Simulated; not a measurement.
# Grids, density cutoff and precision for a charged defect: V_O in Li2O (Fm-3m)

Question: how much does the real-space grids and precision change the (+2/+1) level of V_O in Li2O (Fm-3m), and what does each choice cost? Model: a cell of 48 host atoms with 1 O taken out.

Calculated with an electronic-structure code; plane-wave PAW DFT; relaxations with PBE, then single points with PBE, on supercells at fixed charge in a uniform background.

## (1) Set-up

The cell holds 47 atoms: 32 Li and 15 O. Cell: a = 8.012 Å, b = 8.012 Å, c = 8.012 Å, α = 109.5°, β = 109.5°, γ = 109.5°. It derives from Li2O (space group Fm-3m). Nearest the centre at fractional (0.500, 0.250, 0.250): Li25 at 2.00 Å, Li31 at 2.00 Å, Li22 at 2.00 Å, Li26 at 2.00 Å, Li5 at 2.00 Å, Li14 at 2.00 Å, Li11 at 2.00 Å, Li10 at 2.00 Å. The cell carries charge +2.

Screening for the image-charge correction: ε∞ = 2.94, ε0 = 7.44, from a response run on this crystal (DFPT, PBEsol) at that run's own cell.

The cell's shortest repeat is 8.0 Å.

## (2) Relaxing both charge states, PBE

The study needs fixed structures, so each charge is relaxed once, at the zone centre alone, from small random displacements that break the symmetry of the site.

The input, qp2.relax_smeared/input.yaml:

```yaml
crystal:
  lattice:
    - [-4.62568271, 4.62568271, 4.62568271]
    - [4.62568271, -4.62568271, 4.62568271]
    - [4.62568271, 4.62568271, -4.62568271]
  atoms:
    - { symbol: Li, position: [0.0, 0.0, 0.25] }
    - { symbol: Li, position: [0.0, 0.25, 0.0] }
    - { symbol: Li, position: [0.0, 0.5, 0.75] }
    - { symbol: Li, position: [0.0, 0.75, 0.5] }
    - { symbol: Li, position: [0.25, 0.0, 0.0] }
    - { symbol: Li, position: [0.25, 0.25, 0.75] }
    - { symbol: Li, position: [0.25, 0.5, 0.5] }
    - { symbol: Li, position: [0.25, 0.75, 0.25] }
    - { symbol: Li, position: [0.5, 0.0, 0.75] }
    - { symbol: Li, position: [0.5, 0.25, 0.5] }
    - { symbol: Li, position: [0.5, 0.5, 0.25] }
    - { symbol: Li, position: [0.5, 0.75, 0.0] }
    - { symbol: Li, position: [0.75, 0.0, 0.5] }
    - { symbol: Li, position: [0.75, 0.25, 0.25] }
    - { symbol: Li, position: [0.75, 0.5, 0.0] }
    - { symbol: Li, position: [0.75, 0.75, 0.75] }
    - { symbol: Li, position: [0.0, 0.0, 0.75] }
    - { symbol: Li, position: [0.0, 0.25, 0.5] }
    - { symbol: Li, position: [0.0, 0.5, 0.25] }
    - { symbol: Li, position: [0.0, 0.75, 0.0] }
    - { symbol: Li, position: [0.25, 0.0, 0.5] }
    - { symbol: Li, position: [0.25, 0.25, 0.25] }
    - { symbol: Li, position: [0.25, 0.5, 0.0] }
    - { symbol: Li, position: [0.25, 0.75, 0.75] }
    - { symbol: Li, position: [0.5, 0.0, 0.25] }
    - { symbol: Li, position: [0.5, 0.25, 0.0] }
    - { symbol: Li, position: [0.5, 0.5, 0.75] }
    - { symbol: Li, position: [0.5, 0.75, 0.5] }
    - { symbol: Li, position: [0.75, 0.0, 0.0] }
    - { symbol: Li, position: [0.75, 0.25, 0.75] }
    - { symbol: Li, position: [0.75, 0.5, 0.5] }
    - { symbol: Li, position: [0.75, 0.75, 0.25] }
    - { symbol: O, position: [0.0, 0.0, 0.0] }
    - { symbol: O, position: [0.0, 0.25, 0.75] }
    - { symbol: O, position: [0.0, 0.5, 0.5] }
    - { symbol: O, position: [0.0, 0.75, 0.25] }
    - { symbol: O, position: [0.25, 0.0, 0.75] }
    - { symbol: O, position: [0.25, 0.25, 0.5] }
    - { symbol: O, position: [0.25, 0.5, 0.25] }
    - { symbol: O, position: [0.25, 0.75, 0.0] }
    - { symbol: O, position: [0.5, 0.0, 0.5] }
    - { symbol: O, position: [0.5, 0.25, 0.25] }
    - { symbol: O, position: [0.5, 0.5, 0.0] }
    - { symbol: O, position: [0.5, 0.75, 0.75] }
    - { symbol: O, position: [0.75, 0.0, 0.25] }
    - { symbol: O, position: [0.75, 0.25, 0.0] }
    - { symbol: O, position: [0.75, 0.5, 0.75] }
    - { symbol: O, position: [0.75, 0.75, 0.5] }
  supercell: [1, 1, 1]
  defects: [{ vacancy: 41 }]
total_charge: 2
basis:
  ecutwfc: 420
  xc_grid: 2
hamiltonian:
  xc: pbe
  pseudopotentials: { kind: paw, paw: { folder: soft_1 } }
kpoints:
  mp_grid: { grid: [1, 1, 1] }
scf:
  occupations: { method: fermi_dirac, width: 0.01 }
  max_iter: 100
output:
  forces: true
  charged_corrections:
    epsilon: 2.94
    static_epsilon: 7.44
    defect_position: [0.5, 0.25, 0.25]
relax:
  f_tol: 0.02
  max_steps: 60
  random_displacement: { amplitude: 0.05, seed: 653 }
checkpoint:
  write: "../qp2.relax_smeared.run"
  compress: false
  write_wavefunctions: true
  write_every: 100000
```

The run is started by

```bash
dft run input.yaml --threads 4 --pin off --max-ram 17899MiB --backend cpu --events-out ev --progress --plain --runs-dir out
```

Numbers of over 12 decimals in the logs are rounded to 6 here.

What it wrote:

```text
[... repeated set-up lines and file paths are left out, and long positions are rounded to six places ...]
Engine: dft, aarch64-unknown-linux-gnu
Pseudopotentials: kind: paw
Pseudopotential: Li, paw, valence charge 3, recommended cutoff 420 eV (normal), soft_1/Li.paw
Pseudopotential: O, paw, valence charge 6, recommended cutoff 420 eV (normal), soft_1/O.paw
Functional definition: PBE
  parameter kappa = 0.804
  parameter beta = 0.066725
  exchange = pbe_x(kappa = kappa, mu = beta*pi^2/3)
  correlation = pbe_c(beta = beta)
Crystal: 47 atoms, lattice volume = 395.902 Å³
Basis set: ecut = 420 eV, 7803 PW (Γ), exchange–correlation on 108×108×108 points (8 copies of the dense FFT grid, shifted against one another)
Bands: 139, of which v1, the nominal top of the filled ones, is band 92 counted from 1 (91 counted from 0)
Symmetry: 1 space group operations
k-points: 1
Non-local potential: Li, projectors of the file, l = 0: 3, l = 1: 2, l = 2: 1
Non-local potential: O, projectors of the file, l = 0: 2, l = 1: 2, l = 2: 1
PAW form: soft (Blöchl's): semilocal exchange-correlation on the pseudo side does not see the compensation charge
PAW one-centre angular grid: Li, 110 points (default); XC on 96 Gauss nodes
PAW one-centre angular grid: O, 110 points (default); XC on 64 Gauss nodes
Initial density: superposition of atomic densities (chi_scale 0.1, normalization cell, long waves kept (reshape's long-wave potential 0.35 eV rms))
Initial wavefunctions: pseudopotential atomic-orbital guess
Functional: x = pbe(κ = 0.804, μ = 0.219515), c = pbe(β = 0.066725)
SCF iter   1: F=—  HF=-15114.025832 eV  |F-HF|=—  |Δ(HF+E_count)|=         —  Δρ=5.78e-2  dr2=1.36e1  ethr=3.10e-3  ⟨swp⟩=5.0  Hψ=536  notcnv=0  defer=29
preconditioner: auto → Resta (q_TF=auto, 2.401 Å⁻¹)  ε∞=2.9  [insulator: Δε(μ)=1.566 eV  Ē_g=14.722 eV  σ=0.010 eV  W_gap=1.00  n_scr=86 (ndim 8)  ℏωp=20.4 eV  f_vac=0.000  D(μ)=0.00/eV (n_scr^D=0)  ε∞_Penn≈2.9]
SCF iter   2: F=—  HF=-15112.658276 eV  |F-HF|=—  |Δ(HF+E_count)|=    1.37e0  Δρ=3.44e-2  dr2=5.27e0  ethr=3.10e-3  ⟨swp⟩=2.0  Hψ=168  notcnv=0  defer=39
SCF iter   3: F=—  HF=-15113.486573 eV  |F-HF|=—  |Δ(HF+E_count)|=   8.28e-1  Δρ=2.74e-2  dr2=8.98e0  ethr=2.86e-3  ⟨swp⟩=3.0  Hψ=153  notcnv=0  defer=39
SCF iter   4: F=—  HF=-15113.163977 eV  |F-HF|=—  |Δ(HF+E_count)|=   3.23e-1  Δρ=2.47e-2  dr2=7.74e0  ethr=2.86e-3  ⟨swp⟩=1.0  Hψ=160  notcnv=0  defer=39
SCF iter   5: F=—  HF=-15112.758041 eV  |F-HF|=—  |Δ(HF+E_count)|=   4.06e-1  Δρ=5.62e-3  dr2=1.03e-1  ethr=2.86e-3  ⟨swp⟩=1.0  Hψ=100  notcnv=0  defer=39
SCF iter   6: F=—  HF=-15112.757867 eV  |F-HF|=—  |Δ(HF+E_count)|=   1.73e-4  Δρ=3.95e-3  dr2=1.94e-1  ethr=5.61e-5  ⟨swp⟩=2.0  Hψ=167  notcnv=0  defer=39
SCF iter   7: F=—  HF=-15112.746453 eV  |F-HF|=—  |Δ(HF+E_count)|=   1.14e-2  Δρ=1.85e-3  dr2=3.37e-2  ethr=5.61e-5  ⟨swp⟩=2.0  Hψ=107  notcnv=0  defer=39
SCF iter   8: F=—  HF=-15112.744465 eV  |F-HF|=—  |Δ(HF+E_count)|=   1.99e-3  Δρ=6.75e-4  dr2=1.14e-3  ethr=1.83e-5  ⟨swp⟩=2.0  Hψ=107  notcnv=0  defer=39
SCF iter   9: F=—  HF=-15112.744435 eV  |F-HF|=—  |Δ(HF+E_count)|=   2.98e-5  Δρ=4.82e-4  dr2=3.02e-3  ethr=6.18e-7  ⟨swp⟩=2.0  Hψ=146  notcnv=0  defer=39
SCF iter  10: F=—  HF=-15112.744471 eV  |F-HF|=—  |Δ(HF+E_count)|=   3.52e-5  Δρ=5.31e-4  dr2=4.25e-3  ethr=6.18e-7  ⟨swp⟩=1.0  Hψ=100  notcnv=0  defer=39
SCF iter  11: F=—  HF=-15112.744407 eV  |F-HF|=—  |Δ(HF+E_count)|=   6.35e-5  Δρ=3.03e-4  dr2=1.16e-3  ethr=6.18e-7  ⟨swp⟩=1.0  Hψ=100  notcnv=0  defer=39
SCF iter  12: F=—  HF=-15112.744404 eV  |F-HF|=—  |Δ(HF+E_count)|=   3.33e-6  Δρ=2.87e-4  dr2=1.13e-3  ethr=6.18e-7  ⟨swp⟩=1.0  Hψ=100  notcnv=0  defer=39
SCF iter  13: F=—  HF=-15112.744381 eV  |F-HF|=—  |Δ(HF+E_count)|=   2.27e-5  Δρ=7.27e-5  dr2=7.32e-5  ethr=6.14e-7  ⟨swp⟩=1.0  Hψ=100  notcnv=0  defer=39
[...]
relax step   2: F+E_penalty+E_count = -15115.28828852 eV  Δ(F+E_penalty+E_count) = -2.544e0 eV  max|allowed force component| = 7.648e-1 eV/Å  Δτ_max = 0.1914 Å  (6 SCF iters, dr2 threshold 1.00e-4 eV, accepted)
[...]
relax step   4: F+E_penalty+E_count = -15116.11348455 eV  Δ(F+E_penalty+E_count) = -4.148e-2 eV  max|allowed force component| = 1.623e-2 eV/Å  Δτ_max = 0.0497 Å  (6 SCF iters, dr2 threshold 1.77e-6 eV, accepted)
[...]
relax step   5: F+E_penalty+E_count = -15116.11348587 eV  Δ(F+E_penalty+E_count) = -1.316e-6 eV  max|allowed force component| = 1.644e-2 eV/Å  Δτ_max = 0.0000 Å  (4 SCF iters, accepted)
NSCF: frozen V_eff on 1 k-points
[...]
SCF converged after 4 iterations
Free energy (F): -15116.113486 eV
Harris-Foulkes:  -15116.113486 eV  (|F-HF|=1.96e-8)
Internal energy: -15116.113486 eV  (E = F + TS)
E sigma→0 (E₀):  -15116.113486 eV
Fermi energy:    4.090723 eV
--- Per-component energies (eV) ---
  E_band       = -2789.649900
  E_kinetic    = 3095.664230
  E_local      = -9650.687892  (includes V_loc(G=0)·N_el)
  E_nonlocal   = 166.942686
  E_hartree    = 3287.969977
  E_xc         = -1379.686121
  E_vxc        = -1765.542067  (∫ρ·V_xc dr)
  E_paw        = -3213.537703  (= ΣΔE_a)
  E_vpaw       = -1211.983363  (= ΣTr[D̂ρ^β])
  E_aug_tail   = 0.020488  (compensation charges beyond the density's cutoff)
  E_ewald      = -7422.799151
  E_smearing   = -0.000000  (= −TS)
  E_closure    = 0.000000  (closes the sum)
  E_deformation_potential = 33.928679  (in the stress; not in F)
  Σ components = -15116.113486   (vs F -15116.113486, Δ=0.00e0)
--- Forces (eV/Å), atoms counted from 1 ---
  atom   1  Li     0.00520646    -0.00007772     0.00462248
  atom   2  Li     0.00284577     0.00376323    -0.00110202
  [... 2 atoms left out ...]
  atom   5  Li     0.00979914     0.00983124     0.01059047
  [... 4 atoms left out ...]
  atom  10  Li    -0.01093637    -0.01000536     0.01057748
  atom  11  Li    -0.01099748     0.00897745    -0.01192303
  [... 2 atoms left out ...]
  atom  14  Li     0.00929678    -0.01019807    -0.00863228
  [... 7 atoms left out ...]
  atom  22  Li    -0.01643621     0.01142288     0.01055948
  [... 2 atoms left out ...]
  atom  25  Li     0.01309252    -0.00712481     0.01010987
  atom  26  Li     0.01234155     0.00786407    -0.01249161
  [... 4 atoms left out ...]
  atom  31  Li    -0.01100971    -0.01141731    -0.01071369
  [... 9 atoms left out ...]
  atom  41  O     -0.00144825     0.01081267    -0.00789298
  [... 2 atoms left out ...]
  atom  44  O     -0.01311283     0.00968680    -0.00109746
  [... 3 atoms left out ...]
  max |Σ_I F_I| component: 3.18e-5 eV/Å
--- Charged-cell corrections in eV (Makov–Payne, q = +2.000 e, ε = 7.440) ---
  F (periodic)     = -15116.113486  (uncorrected; the corrections below are reported, never added to it)
  E_corr1          = +1.522695  (monopole, q²α_M/2εL)
  F Makov-Payne    = -15114.590791  (F + E_corr1; no measured alignment; for a localised charge, not one spread in a band: unchecked)
  no potential alignment in this run, which stands beside a crystal: run the host's input off dft write-host-input, and read the two finished runs by dft place-levels (neither reads a slab, a wire or a sheet, whose cell leaves a vacuum)
--- Band table (eV) ---
  k-point 0: bands = ["-40.2913", "-40.2593", "-40.2588", "-40.2584", [... 131 left out ...] "16.1008", "16.1014", "16.1026", "16.1074"]
--- Relaxed structure (5 steps of the walk, 5 accepted, 0 SCFs on fresh bases) ---
  F+E_penalty+E_count = -15116.11348587 eV   max|allowed force component| = 1.644e-2 eV/Å
  atoms:
    - { symbol: Li, position: [-0.004027, -0.007561, 0.248707] }
    - { symbol: Li, position: [-0.003932, 0.248440, -0.006968] }
    [... 2 atoms left out ...]
    - { symbol: Li, position: [0.209833, -0.040250, -0.039761] }
    [... 4 atoms left out ...]
    - { symbol: Li, position: [0.498816, 0.248631, 0.538103] }
    - { symbol: Li, position: [0.498830, 0.537762, 0.249148] }
    [... 2 atoms left out ...]
    - { symbol: Li, position: [0.787964, 0.248710, 0.249278] }
    [... 7 atoms left out ...]
    - { symbol: Li, position: [0.209460, 0.248868, 0.249313] }
    [... 2 atoms left out ...]
    - { symbol: Li, position: [0.498771, -0.040643, 0.249000] }
    - { symbol: Li, position: [0.499009, 0.248700, -0.039967] }
    [... 4 atoms left out ...]
    - { symbol: Li, position: [0.788089, 0.537987, 0.538397] }
    [... 9 atoms left out ...]
    - { symbol: O, position: [0.498802, 0.000206, 0.497646] }
    [... 2 atoms left out ...]
    - { symbol: O, position: [0.747365, 0.000213, 0.249200] }
    [... 3 atoms left out ...]
```

It took 6.5 s on 4 threads of Arm Neoverse V2, shared host; peak memory 0.49 GiB.

The steps of the relaxation:

| step | energy less that of the first step (eV) | largest force component (eV/Å) |
| --- | --- | --- |
| 1 | 0.0000 | 1.4544 |
| 2 | -2.5439 | 0.7648 |
| 3 | -3.3276 | 0.1683 |
| 4 | -3.3691 | 0.0162 |
| 5 | -3.3691 | 0.0164 |

The atoms that moved most (Å, from the sites as typed, ahead of the random displacement, the mean shift of all atoms taken out):

| atom | dx | dy | dz | length |
| --- | --- | --- | --- | --- |
| Li22 | 0.184 | -0.182 | -0.182 | 0.317 |
| Li25 | -0.182 | 0.181 | -0.182 | 0.314 |
| Li31 | 0.182 | 0.181 | 0.182 | 0.314 |
| Li26 | -0.182 | -0.180 | 0.182 | 0.314 |
| Li11 | 0.181 | -0.181 | 0.181 | 0.313 |
| Li14 | -0.180 | 0.181 | 0.180 | 0.313 |
| Li10 | 0.180 | 0.180 | -0.181 | 0.312 |
| Li5 | -0.180 | -0.180 | -0.181 | 0.312 |

Neighbours of the ideal centre at the end:

| atom | distance (Å) |
| --- | --- |
| Li31 | 2.309 |
| Li11 | 2.311 |
| Li14 | 2.313 |
| Li10 | 2.315 |
| Li26 | 2.317 |
| Li25 | 2.323 |
| Li22 | 2.323 |
| Li5 | 2.324 |

| charge | moment set (μB) | steps | largest displacement (Å) | time |
| --- | --- | --- | --- | --- |
| +1 | 1 | 4 | 0.19 | 9.9 s |
| +2 | 0 | 5 | 0.32 | 6.5 s |

The relaxation ends 72 meV an atom lower than the displaced start, with a largest force component of 0.016 eV/Å.

[end of part 1 of 2]

[Logs are printed without paths, hosts, clocks, repeated set-up lines and the standing remarks that a program may print on its own settings, such as how far it seeks lower states.]

[Hosts, paths, dates, database ids (printed as entryN), source tags and the programs' standing remarks are cut or masked in the printed files.]

[Where a table of states has a column of steps, it counts the stored structures, which are thinned; the runs took as many ionic steps or more.]

[For some hosts the program warned that the k-mesh of the response run may be too coarse for force constants and the static dielectric constant; such warnings are not shown here.]
